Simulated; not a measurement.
# Magnetic state of CrNiAs from several starts, part 2 of 2

A self-consistent run ends on one state, which hangs on the start. Several orders of CrNiAs are therefore started and their energies compared.

Plane-wave spin-polarised DFT; first run at PBE; each input names its own settings.

So far, largest site moment (μB): step 2 (run 1 (ferro ++++++)) 2.74; step 3 (order 2, typed as ferri ++++−−) 2.74; step 4 (order 3, typed as ferri ++−+−−) 2.57; step 5 (run 4 (ferri ++−++−)) 2.57.

**6. Run 5 (ferri ++−−−−)**

Level of this step: PBE; plane-wave spin-polarised DFT, collinear, PAW, self-consistent single point; PAW set soft_1.

The input, input.yaml:

```yaml
crystal:
  lattice:
    - [6.102, 0.0, 0.0]
    - [-3.051, 5.2844870139, 0.0]
    - [0.0, 0.0, 3.654]
  atoms:
    - { symbol: Cr, position: [0.5729, 0.0, 0.5], spin: 2.5 }
    - { symbol: Cr, position: [0.4271, 0.4271, 0.5], spin: 2.5 }
    - { symbol: Cr, position: [0.0, 0.5729, 0.5], spin: -2.5 }
    - { symbol: Ni, position: [0.2515, 0.0, 0.0], spin: -1.0 }
    - { symbol: Ni, position: [0.7485, 0.7485, 0.0], spin: -1.0 }
    - { symbol: Ni, position: [0.0, 0.2515, 0.0], spin: -1.0 }
    - { symbol: As, position: [0.0, 0.0, 0.5] }
    - { symbol: As, position: [0.3333333333, 0.6666666667, 0.0] }
    - { symbol: As, position: [0.6666666667, 0.3333333333, 0.0] }
magnetization:
  spin_polarized: true
kpoints:
  mp_grid: { grid: [8, 8, 8] }
hamiltonian:
  xc: pbe
  pseudopotentials: { kind: paw, paw: { folder: soft_1 } }
scf:
  occupations: { method: fermi_dirac, width: 0.05 }
  lower_state_search: "off"
checkpoint:
  write: ground.run
  compress: false
  write_wavefunctions: false
  write_every: 100000
```

Command:

```console
$ dft run input.yaml --threads 4 --pin off --max-ram 15360MiB --backend cpu --events-out ev --progress --plain --runs-dir out
```

Numbers of over 12 decimals in the logs are rounded to 6 here.

Output:

```text
[...]
Crystal: 9 atoms, lattice volume = 117.827 Å³
Basis set: ecut = 420 eV, 2275 PW (Γ)
Bands: 91, of which v1, the nominal top of the filled ones, is band 71 counted from 1 (70 counted from 0)
Symmetry: 4 space group operations
[...]
k-points: 105 of 512 (time reversal used)
[...]
Starting moments: Σ|m| = 10.5 μB on 6 of 9 sites
[...]
Per-site moments (μB) at R_I (Å): [(2.548227, 1.062832), (2.548227, 1.062832), (-2.566522, 1.062832), (0.031054, 0.958756), (0.031054, 0.958756), (0.025410, 0.958756), (-0.032205, 0.984233), (-0.029318, 0.958756), (-0.029318, 0.958756)]
Free energy (F): -42222.429344 eV
[...]
Internal energy: -42222.359879 eV  (E = F + TS)
E sigma→0 (E₀):  -42222.394612 eV
Entropy (-TS):   -0.069466 eV (-7.718 meV/atom)
Fermi energy:    17.030472 eV
[...]
[key lines of the parts left out:]
SCF converged after 29 iterations
Magnetization: 2.6775 μB (71.8387 up, 69.1613 down)
```

Run time: 3.3 min. Hardware: 4 threads of Arm Neoverse V1, shared host; peak memory 1.7 GiB.

The run ends ferrimagnetic, with moments up to 2.57 μB; some typed moments fell under 0.15 μB, 10.00 meV an atom above the first run in free energy.

**7. Run 6 (ferri ++−+−+)**

input.yaml: that of step 6 with these lines changed.

```diff
@@ -9,5 +9,5 @@
     - { symbol: Cr, position: [0.0, 0.5729, 0.5], spin: -2.5 }
-    - { symbol: Ni, position: [0.2515, 0.0, 0.0], spin: -1.0 }
+    - { symbol: Ni, position: [0.2515, 0.0, 0.0], spin: 1.0 }
     - { symbol: Ni, position: [0.7485, 0.7485, 0.0], spin: -1.0 }
-    - { symbol: Ni, position: [0.0, 0.2515, 0.0], spin: -1.0 }
+    - { symbol: Ni, position: [0.0, 0.2515, 0.0], spin: 1.0 }
     - { symbol: As, position: [0.0, 0.0, 0.5] }
```

Output:

```text
[...]
Crystal: 9 atoms, lattice volume = 117.827 Å³
Basis set: ecut = 420 eV, 2275 PW (Γ)
Bands: 91, of which v1, the nominal top of the filled ones, is band 71 counted from 1 (70 counted from 0)
Symmetry: 2 space group operations
[...]
k-points: 170 of 512 (time reversal used)
[...]
Starting moments: Σ|m| = 10.5 μB on 6 of 9 sites
[...]
Per-site moments (μB) at R_I (Å): [(2.548225, 1.062832), (2.548215, 1.062832), (-2.566575, 1.062832), (0.031061, 0.958756), (0.031043, 0.958756), (0.025421, 0.958756), (-0.032205, 0.984233), (-0.029318, 0.958756), (-0.029318, 0.958756)]
Free energy (F): -42222.429344 eV
[...]
Internal energy: -42222.359880 eV  (E = F + TS)
E sigma→0 (E₀):  -42222.394612 eV
Entropy (-TS):   -0.069464 eV (-7.718 meV/atom)
Fermi energy:    17.030470 eV
[...]
[key lines of the parts left out:]
SCF converged after 30 iterations
Magnetization: 2.6774 μB (71.8387 up, 69.1613 down)
```

It took 5.1 min on 4 threads; peak memory 2.4 GiB; 19 min of CPU time.

The run ends ferrimagnetic, with moments up to 2.57 μB; some typed moments fell under 0.15 μB, 10.00 meV an atom above the first run in free energy.

**8. The states side by side**

Lowest of the starts tried; no proof of the ground state; magnetic atoms are those with over 0.25 μB in the lowest state with moments; «order kept» is no where a typed moment turned over or fell under 0.15 μB. Ranking, by row:

```
 typed order    final state  order kept  energy over the lowest (meV an atom)  energy (meV a magnetic atom)  largest moment (μB)  net moment (μB a cell)  atoms
ferri ++++--  ferromagnetic          no                                     0                             0                2.742                   8.662      9
ferro ++++++  ferromagnetic          no                                     0                             0                2.742                   8.662      9
ferri ++-++-  ferrimagnetic          no                                 9.999                            30                2.567                   2.678      9
ferri ++-+--  ferrimagnetic          no                                 9.999                            30                2.567                   2.678      9
ferri ++-+-+  ferrimagnetic          no                                 9.999                            30                2.567                   2.677      9
ferri ++----  ferrimagnetic          no                                 9.999                            30                2.567                   2.677      9
```

**9. Summary of results**

| Property | Result |
| --- | --- |
| lowest state found | ferromagnetic (typed ferri ++++−−) |
| largest site moment in that state | 2.74 μB |
| net moment a cell in that state | 8.66 μB |
| next state | ferrimagnetic, 30.0 meV a magnetic atom higher |

Of the runs that finished, the ferromagnetic state from the start «ferri ++++−−» lies lowest, with moments up to 2.74 μB, 30 meV a magnetic atom below the next, a ferrimagnetic state. A coupling run on the lowest state with moments reads a negative rotation (-440 meV a cell at q = (0.33, 0.33, 0.00) of its cell, a point of a coarse mesh), so another order, collinear or not, may lie lower; for orders in the ranking the self-consistent energies outweigh this reading.

**Limits.** Only free energies at a smearing of 0.05 eV are compared; with states at the Fermi level the differences shift at zero width. Only 2 distinct end states were reached, which is no proof of the ground state: further patterns and wavevectors are not in the ranking. The cell is a database entry; whether it is the phase that this substance takes at low temperature was not checked, so the results belong to this structure alone. The program's own search for lower states was off in the run that this rests on.

[Logs and program files are shortened in this print: banners, set-up blocks, solver, clock and traceback lines can be left out without a mark of their own.]

[Logs are printed without paths, hosts, clocks, repeated set-up lines and the standing remarks that a program may print on its own settings, such as how far it seeks lower states.]

[Hosts, paths, dates, database ids (printed as entryN), source tags and the programs' standing remarks are cut or masked in the printed files.]

[Where a cell is said to come from a database of computed structures, the database is the Materials Project.]
